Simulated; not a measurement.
# Bands by layer and vacuum level of the (100) face of fcc Sr (6-atom slab), part 2 of 3

How far below the vacuum do the levels of the (100) face of fcc Sr (6-atom slab) lie, and where along the normal do they sit?

DFT, PBEsol, plane-wave PAW, default files, scalar-relativistic.

So far, work function, upper face (eV): step 2 (relaxation) 2.54.

### Step 3. Layer-resolved bands, DOS and potential (continued)

A(k,E), top over k along the path and E. Zero: Fermi level.

Values in eV⁻¹, 12 rows by 16 columns, each cell a mean:
```
1.82 1.38 1.43 0.84 0.73 1.09 1.49 1.58 1.37 1.29 1.33 1.35 0.84 0.73 1.09 1.49
0.89 1.37 1.23 1.01 0.95 1.09 0.97 0.97 1.27 1.39 1.28 1.16 1.02 0.95 1.09 0.97
1.25 1.02 0.67 0.77 0.82 0.71 0.92 0.97 0.99 1.07 1.00 0.75 0.76 0.82 0.71 0.92
0.55 0.49 0.37 0.27 0.24 0.35 0.55 0.61 0.56 0.57 0.69 0.39 0.27 0.24 0.35 0.55
0.09 0.29 0.37 0.31 0.30 0.36 0.50 0.49 0.37 0.25 0.28 0.38 0.31 0.30 0.36 0.50
0.03 0.07 0.34 0.36 0.37 0.37 0.13 0.07 0.07 0.05 0.06 0.32 0.36 0.37 0.37 0.13
0.02 0.03 0.10 0.30 0.33 0.16 0.03 0.03 0.03 0.02 0.03 0.09 0.30 0.33 0.16 0.03
0.01 0.02 0.02 0.06 0.07 0.03 0.02 0.02 0.02 0.01 0.02 0.02 0.06 0.07 0.03 0.02
0.01 0.01 0.01 0.02 0.02 0.01 0.01 0.01 0.01 0.01 0.01 0.01 0.02 0.02 0.01 0.01
0.01 0.01 0.01 0.01 0.01 0.01 0.01 0.01 0.01 0.01 0.01 0.01 0.01 0.01 0.01 0.01
0.01 0.01 0.01 0.01 0.01 0.01 0.01 0.01 0.01 0.01 0.01 0.01 0.01 0.01 0.01 0.01
0.00 0.00 0.01 0.01 0.01 0.01 0.00 0.00 0.00 0.00 0.00 0.01 0.01 0.01 0.01 0.00
```
Columns: k along the path (Å⁻¹) from 0 to 4.13 (not evenly spaced); rows upwards: E (eV) from -7.7 to 2.13.

A(k,E), middle over k along the path and E. Zero: Fermi level.

Ten even steps from '_' (0.00 eV⁻¹) to '@' (1.77 eV⁻¹), each cell a mean:
```
..____..::--========--==++++==::..____..::----========--==++
....::----++==----==--::::::--==--::::==========----==--::::
**++++****==--------==--------==++****++==++==--------==----
@@@@@@##++--::::::------======++##%%++++++==--::::::------==
****++--::..........----==========++++====--::......::--====
====--::::....____..::::......------==----::....____..::::..
----::................::::..::::::::====................::::
__..::..................==++==::::..::::::..............::==
____......__________..::::::::::::..__..::..__________..::::
______........____......________________......______......__
________................__________________..............____
__________............______________________............____
____________........__________________________........______
____________________________________________________________
____________________________________________________________
____________________________________________________________
____________________________________________________________
____________________________________________________________
____________________________________________________________
____________________________________________________________
____________________________________________________________
____________________________________________________________
```
Columns: k along the path (Å⁻¹) from 0 to 4.13 (not evenly spaced); rows upwards: E (eV) from -7.7 to 2.13.

Peaks of A(k,E) at the labelled points: for each region the eleven nearest the zero at most, each over 6 % of that point's highest, and the highest may be left out; weight and spread sum the levels within three half widths or 0.3 eV, so near peaks share levels. Peaks of the spectral function, the first 40 of 80 rows:

```
point  weight on  E (eV)  A (1/eV)  weight near the peak  rms spread of levels (eV)
(½,0)      total   -0.36     6.073                     6                      0.249
(½,0)      total    0.44     11.37                    12                      0.278
(½,0)      total     1.8     7.533                     6                      0.206
(½,0)        top   -0.34     1.047                 1.016                       0.23
(½,0)        top    0.02      1.25                 1.735                       0.32
(½,0)        top     0.4     1.661                 1.543                      0.246
(½,0)        top     1.8     3.342                 2.559                      0.186
(½,0)     middle    -0.6     0.903                 0.493                      0.065
(½,0)     middle    0.04     1.111                 1.478                       0.24
(½,0)     middle     0.5     1.948                 2.352                      0.314
(½,0)     middle    0.86      1.74                 1.939                      0.212
    Γ      total   -3.54      2.31                     2                      0.149
    Γ      total    -3.3     2.402                     3                      0.355
    Γ      total   -2.72     2.097                     2                      0.279
    Γ      total   -2.06      2.03                     1                          0
    Γ      total    -1.3     2.135                     2                      0.261
    Γ      total    -0.8     2.168                     2                      0.261
    Γ      total    0.44     6.471                     5                      0.163
    Γ      total     1.3     4.142                     4                      0.394
    Γ        top   -3.28      0.42                 0.527                      0.335
    Γ        top   -2.72     0.498                 0.451                      0.277
    Γ        top   -2.06     0.465                 0.238                          0
    Γ        top    -1.3     0.388                 0.274                      0.245
    Γ        top    -0.8     0.266                 0.274                      0.245
    Γ        top    0.46     1.961                 1.445                      0.137
    Γ        top    1.22     0.665                 0.501                      0.238
    Γ     middle   -3.58     0.426                 0.258                      0.071
    Γ     middle   -2.72     0.448                 0.267                      0.131
    Γ     middle   -2.06     0.187                  0.07                          0
    Γ     middle    -1.3     0.323                 0.352                      0.259
    Γ     middle    -0.8     0.389                 0.352                      0.259
    Γ     middle    0.32     0.425                 0.439                      0.236
    Γ     middle    0.78     0.568                 0.848                      0.415
    Γ     middle    1.34     0.776                 0.954                      0.421
    Γ     middle    1.94     0.851                 1.372                      0.396
(0,½)      total   -1.28     7.497                     6                      0.125
(0,½)      total    0.28     5.998                     6                      0.247
(0,½)      total     0.7     5.163                     8                      0.404
(0,½)      total    1.18      4.95                     6                      0.428
(0,½)      total    2.16     10.74                    10                      0.182
```

The DOS has structure finer than the step of the table below, so its rows give means over 1 eV, whole bins alone (the curve runs from -21.0 to 1.88 eV). Peaks (eV: height): total -19.0: 40.2, -18.4: 66.4, 0.7: 17.1; Sr 4d* 0.7: 16.7, 1.8: 14.6; Sr 5s -0.7: 4.73; Sr 5p -1.7: 0.0426, -1.2: 0.0429; Sr 4p -19.0: 40.1, -18.4: 66.3.

* holds the states left over by the projection beside any projected weight of its own. Table of DOS by E, zero at the Fermi level; means over each step; values in states/eV/cell:

```
E (eV)   total   Sr 4d*   Sr 5s    Sr 5p   Sr 4p
   -20  7.9e-4        0       0        0  7.9e-4
   -19    20.2        0  0.0558        0    20.1
   -18    15.8        0  0.0377        0    15.8
   -17       0        0       0        0       0
   -16       0        0       0        0       0
   -15       0        0       0        0       0
   -14       0        0       0        0       0
   -13       0        0       0        0       0
   -12       0        0       0        0       0
   -11       0        0       0        0       0
   -10       0        0       0        0       0
    -9       0        0       0        0       0
    -8       0        0       0        0       0
    -7       0        0       0        0       0
    -6       0        0       0        0       0
    -5       0        0       0        0       0
    -4  0.0614   7.4e-5  0.0611   2.1e-4       0
    -3    1.29  0.00793    1.27   0.0138       0
    -2    2.75   0.0974    2.61   0.0362       0
    -1    5.17    0.965    4.17   0.0315       0
     0    8.97     7.43    1.53  0.00593       0
     1    12.5     12.1   0.395  0.00281       0
```

Simulated valence spectra by photon energy, shown to 13 eV, since a deeper line would dwarf them at some energies; the 100 % can be that line's tail at the edge; this run's widths, added to any smearing of the DOS itself: Gaussian 0.45 eV, Lorentzian 0.05 eV plus 0.03 an eV of depth. The intensity by binding energy, zero at the Fermi level; values in % of the maximum within 13 eV:

```
binding energy (eV)  21.2 eV  100 eV  1486.7 eV  2984.3 eV  5414.7 eV
               -1.0    0.629    1.06       2.29       2.05       1.62
               -0.5     3.89    2.85       4.64       3.64       2.84
                0.0     77.4    42.3       55.5       37.3       28.7
                0.5     78.7    92.4       98.1       90.2       85.6
                1.0     37.5    94.8       89.6       96.2       97.9
                1.5     14.2    69.8       63.9       73.5       76.6
                2.0     5.99    52.7       47.7       56.5       59.4
                2.5     2.87    38.1       35.1       41.9       44.1
                3.0     1.47    24.2       23.6       28.1       29.3
                3.5    0.597    9.96       11.4       13.1       13.3
                4.0    0.172    2.10       4.16       4.13       3.53
                4.5   0.0992    1.15       3.42       3.16       2.42
                5.0   0.0725   0.983       3.44       3.12       2.30
                5.5   0.0562   0.929       3.59       3.22       2.33
                6.0   0.0451   0.923       3.81       3.39       2.43
                6.5   0.0372   0.946       4.08       3.62       2.58
                7.0   0.0312   0.989       4.40       3.90       2.76
                7.5   0.0266    1.05       4.78       4.22       2.98
                8.0   0.0229    1.13       5.21       4.61       3.24
                8.5   0.0200    1.22       5.72       5.05       3.55
                9.0   0.0176    1.33       6.32       5.58       3.91
                9.5   0.0156    1.47       7.02       6.19       4.34
               10.0   0.0139    1.63       7.85       6.92       4.84
               10.5   0.0125    1.82       8.84       7.79       5.45
               11.0   0.0113    2.06       10.0       8.84       6.18
               11.5        -    2.35       11.5       10.1       7.07
               12.0        -    2.71       13.3       11.7       8.18
               12.5        -    3.15       15.5       13.7       9.57
```

Maxima picked by a test of local sharpness, so broad peaks and shoulders can be missing; peaks within 0.45 eV of a curve's cut are left out. Valence peaks, by row:

```
photon energy (eV)  binding energy (eV)  height (% of the maximum within 13 eV)  main shell  its share (%)
              21.2                  0.2                                     100      Sr 4d*          98.42
               100                 18.7                                   712.7       Sr 4p          99.85
               100                 0.75                                     100       Sr 5s          83.88
              1487                18.55                                    3700       Sr 4p          99.97
              1487                 0.65                                     100       Sr 5s          68.06
              2984                18.55                                    3268       Sr 4p          99.96
              2984                  0.8                                     100       Sr 5s          88.53
              5415                18.55                                    2284       Sr 4p          99.94
              5415                 0.85                                     100       Sr 5s          95.53
```

The planar mean, electrostatic potential oscillates, so the rows of the table below give means over windows of 2.87 Å about each position, cut where the curve ends. Its maxima inside the range that stand out by 2 % of the span (Å: eV): 8.4: 0.363, 11.2: 0.394, 14.1: 0.839, 17.0: 0.394, 19.8: 0.363. Its minima: 6.9: -12.3, 9.7: -11.8, 12.6: -11.8, 15.6: -11.8, 18.5: -11.8, 21.3: -12.3.

From the Fermi level. Planar mean, electrostatic potential against z; means over each step:

```
z (Å)  planar mean, electrostatic potential (eV)
 1.44                                       2.52
 4.30                                       1.99
 7.17                                      -4.46
10.04                                      -4.17
12.91                                      -4.13
15.78                                      -4.21
18.65                                      -4.17
21.52                                      -4.37
24.39                                       2.29
27.26                                       2.52
```

The spectra weight each projected shell by its atomic cross section (Dirac–Hartree–Slater) and angular factor, for linear light with the analyser at 10° from the polarisation. Broadening, on top of any smearing of the DOS itself: a Gaussian of 0.45 eV and a Lorentzian of 0.05 eV plus 0.03 times the binding energy (full widths), Fermi edge at 300 K. Each atom is damped by exp[−depth/(λ cos θ)], θ = 30° from the normal, λ from the universal curve. Curves are cut 10 eV under the photon energy, above any shell that the free atom's threshold puts out of reach, or at the lower edge of the window: 11.2 eV at 21.2 eV, 21.1 eV at 100 eV, 21.1 eV at 1486.7 eV, 21.1 eV at 2984.3 eV and 21.1 eV at 5414.7 eV. A star in tables and legends marks shells that hold the states left over by the projection (5.7 % of the filled ones), a stand-in for orbitals that the files don't project on. Dipole terms alone, which is rough above 3 keV; no background, satellites or final-state effects.

Share of each shell in the spectrum's area (%), by photon energy:

```
 shell  21.2 eV  100 eV  1486.7 eV  2984.3 eV  5414.7 eV
 Sr 5s      6.5    13.0        2.6        3.6        5.5
 Sr 4p      0.0    84.9       96.6       96.0       94.3
Sr 4d*     93.3     2.1        0.8        0.4        0.2
```

Cross sections used, in Mb an electron:

```
 shell  21.2 eV  100 eV  1486.7 eV  2984.3 eV  5414.7 eV
 Sr 5s    0.031   0.011     1.6e-4     4.2e-5     1.2e-5
 Sr 4p        -   0.056     0.0018     3.5e-4     7.3e-5
Sr 4d*      2.5   0.023     2.4e-4     2.4e-5     2.6e-6
```

Regions along c: top from 19.9 to 25.3 Å, middle from 12.7 to 15.5 Å. The middle region lies between layers and holds no atom.

States with weight above 0.08 nearest the zero at (½,0) of the zone, within the window kept, -3.6 to 2.2 eV (levels that the program groups as degenerate share a row):

```
E (eV)  weight, total  weight, top  weight, middle
 -0.61           2.00         0.17            0.46
 -0.36           2.00         0.40            0.04
  0.00           2.00         0.45            0.41
  0.36           2.00         0.25            0.30
  0.39           2.00         0.39            0.04
  0.52           2.00         0.25            0.68
  0.68           2.00         0.16            0.12
  0.89           2.00         0.04            0.79
  1.79           2.00         0.97            0.00
  1.79           2.00         0.98            0.00
```

States with weight above 0.08 nearest the zero at Γ of the zone, within the window kept, -3.6 to 2.2 eV (levels that the program groups as degenerate share a row):

```
E (eV)  weight, total  weight, top  weight, middle
 -1.31           1.00         0.18            0.15
 -0.79           1.00         0.09            0.20
  0.29           1.00         0.12            0.16
  0.41           1.00         0.24            0.02
  0.48           1.00         0.41            0.01
  0.49           1.00         0.42            0.01
  0.78           1.00         0.25            0.24
  1.22           1.00         0.20            0.12
  1.36           1.00         0.05            0.28
  1.88           1.00         0.15            0.19
```

States with weight above 0.08 nearest the zero at (0,½) of the zone, within the window kept, -3.6 to 2.2 eV (levels that the program groups as degenerate share a row):

```
E (eV)  weight, total  weight, top  weight, middle
 -1.38           2.00         0.15            0.39
 -1.26           2.00         0.20            0.34
 -1.07           2.00         0.57            0.21
  0.12           2.00         0.53            0.22
  0.33           2.00         0.40            0.42
  0.71           2.00         0.44            0.25
  1.18           2.00         0.37            0.30
  1.76           2.00         0.60            0.12
  1.91           2.00         0.56            0.10
  2.09           2.00         0.27            0.35
```

States with weight above 0.08 nearest the zero at (½,½) of the zone, within the window kept, -3.6 to 2.2 eV (levels that the program groups as degenerate share a row):

```
E (eV)  weight, total  weight, top  weight, middle
 -1.38           2.00         0.15            0.39
 -1.26           2.00         0.20            0.34
 -1.07           2.00         0.57            0.21
  0.12           2.00         0.53            0.22
  0.33           2.00         0.40            0.42
  0.71           2.00         0.44            0.25
  1.18           2.00         0.37            0.30
  1.76           2.00         0.60            0.12
  1.91           2.00         0.56            0.10
  2.09           2.00         0.27            0.35
```

The largest force component on a free atom is 0.001 eV/Å, so the atoms are at rest for these settings too. At the Fermi level the DOS is 7.94 states/eV a cell.

The run (SCF, states at listed k-points, fields at the nuclei and DOS, PBEsol, Sr, 6 atoms, k-mesh 12×12×1, cutoff 420 eV) took 13 s on 4 threads of AMD EPYC 9R14 (Zen 4), shared host.

[end of part 2 of 3]

[Logs are printed without paths, hosts, clocks, repeated set-up lines and the standing remarks that a program may print on its own settings, such as how far it seeks lower states.]

[Hosts, paths, dates, database ids (printed as entryN), source tags and the programs' standing remarks are cut or masked in the printed files.]

[Maps of the electrostatic potential energy from the program leave out the sawtooth potential of an applied field or a dipole correction, so their vacuum need not be flat; work functions include it.]
